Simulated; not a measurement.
# Where Mg_i (6-fold void) puts its levels in the gap of MgSc2S4 (Fd-3m), part 2 of 2

Aim: at which Fermi levels does Mg_i (6-fold void) in MgSc2S4 (Fd-3m) change its charge? The model is a cell of 56 host atoms with 1 Mg put in.

Place-levels on PBEsol runs: charge-transition levels and formation energies with image-charge correction and potential alignment at the atomic sites.

So far: Set-up; What was run first; Levels against the band edges, PBEsol.

## (3) Levels against the band edges, PBEsol (continued)

Levels between the charges placed, in eV above the valence top:

```
        gap (eV)  (+2/+1)  (+1/0)  (0/−1)
PBEsol      1.46     1.48    1.46    1.46
```

Corrections by state:

| charge | moment (μB) | image terms and alignment (eV) | band filling (eV) | ε used | over the lowest of its charge, as the program ranks them, band filling apart (eV) |
| --- | --- | --- | --- | --- | --- |
| +2 | 0.0 | 0.837 | - | 15.67 | 0.000 |
| +1 | 1.0 | 0.358 | -0.060 | 15.67 | 0.000 |
| 0 | 0.0 | 0.000 | -0.298 | - | 0.000 |
| −1 | 1.0 | -0.254 | -0.691 | 15.67 | 0.000 |
| 0 | 2.0 | 0.000 | - | - | 0.025 |

The charged structures listed were also run neutral, and place-levels reads from each pair, by the potential or the spins, how wide the charge is by which they differ; that can be the carrier of either run.

| charge | rms radius (Å) | spread where it is widest against the cell (Å) | wide from (Å) | reading |
| --- | --- | --- | --- | --- |
| +2 | 7.2 | 4.22 | 1.83 | wide |
| +1 | 7.5 | 4.38 | 1.83 | wide |
| −1 | 7.4 | 4.68 | 1.83 | wide |

The neutral runs of these pairs need not share the spin of the lowest neutral state, and very wide values only mean spread over the cell.

From the program's caveats on the states, each cut to its opening words:

- charge +2: it parts from the run at its places by a charge that spreads by about 4.2 Å along one vector (1.8 Å or more is wide), by its potential at epsilon 6.61, taken [...]
- charge +2: its displacements don't fall off away from the defect: farther atoms stand 0.085 Å off the host's places
- charge +1 (1 μB): it parts from the run at its places by a charge that spreads by about 4.4 Å along one vector (1.8 Å or more is wide), by its potential at epsilon 6.61, taken [...]
- charge +1 (1 μB): a band-filling correction moves a carrier to the host's band edge, which changes its energy by -0.060 eV
- charge +1 (1 μB): its displacements don't fall off away from the defect: farther atoms stand 0.077 Å off the host's places
- charge 0: a band-filling correction moves a carrier to the host's band edge, which changes its energy by -0.298 eV
- charge 0: its displacements don't fall off away from the defect: farther atoms stand 0.07 Å off the host's places
- charge −1 (1 μB): it parts from the run at its places by a charge that spreads by about 4.7 Å along one vector (1.8 Å or more is wide), by its potential at epsilon 6.61, taken [...]
- charge −1 (1 μB): a band-filling correction moves a carrier to the host's band edge, which changes its energy by -0.691 eV
- charge −1 (1 μB): its displacements don't fall off away from the defect: farther atoms stand 0.066 Å off the host's places
- charge 0 (2 μB): its displacements don't fall off away from the defect: farther atoms stand 0.073 Å off the host's places
- charge 0 (2 μB): its moments are held at its close (magnetization.spin_locking), by a field of 0.018 eV a Bohr magneton, and its energy and levels are of the state that this [...]

Formation energies (eV), elemental references (Δμ(Mg) = 0.00 eV):

| charge | Fermi level at the valence top | at the conduction bottom |
| --- | --- | --- |
| +2 | -1.64 | 1.29 |
| +1 | -0.16 | 1.30 |
| 0 | 1.30 | 1.30 |
| −1 | 2.77 | 1.30 |

## (4) Effect of the sampling

The relaxations' own energies give the levels at their sampling, for comparison.

The input, levels.relax_mesh.yaml:

```yaml
host:
  run: host.relax.run
  levels_from: { run: edges.relax.run }
states: [qm1_M1.relax.run, q0.relax.run, qp1_M1.relax.run, qp2.relax.run, q0_M2.relax.run]
chemical_potentials:
  Mg:
    energy: -1912.053531
    dataset: "<sha256 of the dataset>"
```

The run is started by

```bash
dft place-levels levels.relax_mesh.yaml -- --threads 4 --pin off --max-ram 14131MiB
```

The log of the run:

```text
[...]
formation energy of charge +2: -1.649 eV with the Fermi level at the valence edge
formation energy of charge +1: -0.170 eV with the Fermi level at the valence edge
formation energy of charge 0: +1.293 eV with the Fermi level at the valence edge
formation energy of charge -1: +2.757 eV with the Fermi level at the valence edge
  edges by pbesol of host.levels_from (edges.relax.run), its mesh sampled to repeats of 37.41 Å (the valence edge +0.132 eV and the conduction edge -0.382 eV from those of the host's own run), gap 1.464 eV; the host is sampled to repeats of 14.96 Å
[... the lines on each state left out ...]
```

Run time: 0.19 s. Hardware: 4 threads of Arm Neoverse V1, shared host.

Levels between neighbouring charges, in eV above the valence top:

|  | gap (eV) | (+2/+1) | (+1/0) | (0/−1) |
| --- | --- | --- | --- | --- |
| one point at (¼, ¼, ¼) | 1.46 | 1.48 | 1.46 | 1.46 |
| a 2×2×2 shifted mesh | 1.46 | 1.48 | 1.46 | 1.46 |

Going from one point at (¼, ¼, ¼) to a 2×2×2 shifted mesh moves formation energies against the elements by up to 0.01 eV; band-filling terms, which differ between samplings, are in these energies.

## (5) A changed set-up

In this try the input is made faulty on purpose, to show what that does.

Another version of the file is tried.

levels.try0.yaml is levels.point.yaml with these lines changed:

```diff
-  Mg:
-    energy: -1912.053531
-    dataset: "<sha256 of the dataset>"
+  Mg: -1912.053531
```

The run is started by

```bash
dft place-levels levels.try0.yaml -- --threads 4 --pin off --max-ram 14131MiB
```

The log of the run:

```text
Error: YAML parse error: error: line 13 column 3: chemical_potentials.Mg: expected a mapping of `energy` and `dataset` (the content sha256 that the runs behind the energy print of the element's pseudopotential file), got a number
  --> <input>:13:3
   |
11 |   host.point.run: host.relax.run
12 | chemical_potentials:
13 |   Mg: -1912.053531
   |   ^ chemical_potentials.Mg: expected a mapping of `energy` and `dataset` (the content sha256 that the runs behind the energy print of the element's pseudopotential file), got a number
14 | epsilon: 6.61
15 | static_epsilon: 15.67
   |
```

Run time: 0.01 s. Hardware: 4 threads of Arm Neoverse V1, shared host.

The change: chemical potentials as bare numbers.

No levels were formed: the file was rejected.

## (6) Results

* gap of the host: 1.46 eV (PBEsol)
* level (plus 2/plus 1): 1.48 eV above the valence top, past the conduction bottom, not a change between lowest states (1.54 eV above the valence top without the band-filling term)
* level (plus 1/0): 1.46 eV above the valence top, at the conduction bottom, not a change between lowest states (1.70 eV above the valence top without the band-filling term)
* level (0/minus 1): 1.46 eV above the valence top, at the conduction bottom, not a change between lowest states (1.86 eV above the valence top without the band-filling term)
* lowest of the charges placed, just above the valence top (0.02 eV): +2
* lowest of the charges placed, just below the conduction bottom (0.02 eV): +2
* lowest formation energy at mid-gap of the charges run, elemental references: -0.17 eV

**Reading.** Of the charges placed (−1, 0, +1 and +2), +2 is the lowest from 0.02 eV above the valence top to 0.02 eV below the conduction bottom, a gap of 1.46 eV. Charges above +2 were not placed, so these runs say nothing of levels that involve them. States placed: +2 at 0 μB; +1 at 1 μB; 0 at 0 μB and 2 μB; −1 at 1 μB. Other spin states or structures, where not listed, weren't placed. The program finds carriers beyond a band edge of the host and adds a band-filling term at charge −1 (-0.69 eV), 0 (-0.30 eV) and +1 (-0.06 eV); steps to such a charge show no bound level, and a defect level inside a band would be read the same way. Going from one point at (¼, ¼, ¼) to a 2×2×2 shifted mesh moves formation energies against the elements by up to 0.01 eV; band-filling terms, which differ between samplings, are in these energies. Keep in mind: PBEsol makes the gap too small and tends to spread out bound carriers.

[Logs are printed without paths, hosts, clocks, repeated set-up lines and the standing remarks that a program may print on its own settings, such as how far it seeks lower states.]

[Hosts, paths, dates, database ids (printed as entryN), source tags and the programs' standing remarks are cut or masked in the printed files.]

[Where a table of states has a column of steps, it counts the stored structures, which are thinned; the runs took as many ionic steps or more.]

[A defect's name tells the site on which it was built; relaxed atoms can leave that site.]

[For some hosts the program warned that the k-mesh of the response run may be too coarse for force constants and the static dielectric constant; such warnings are not shown here.]
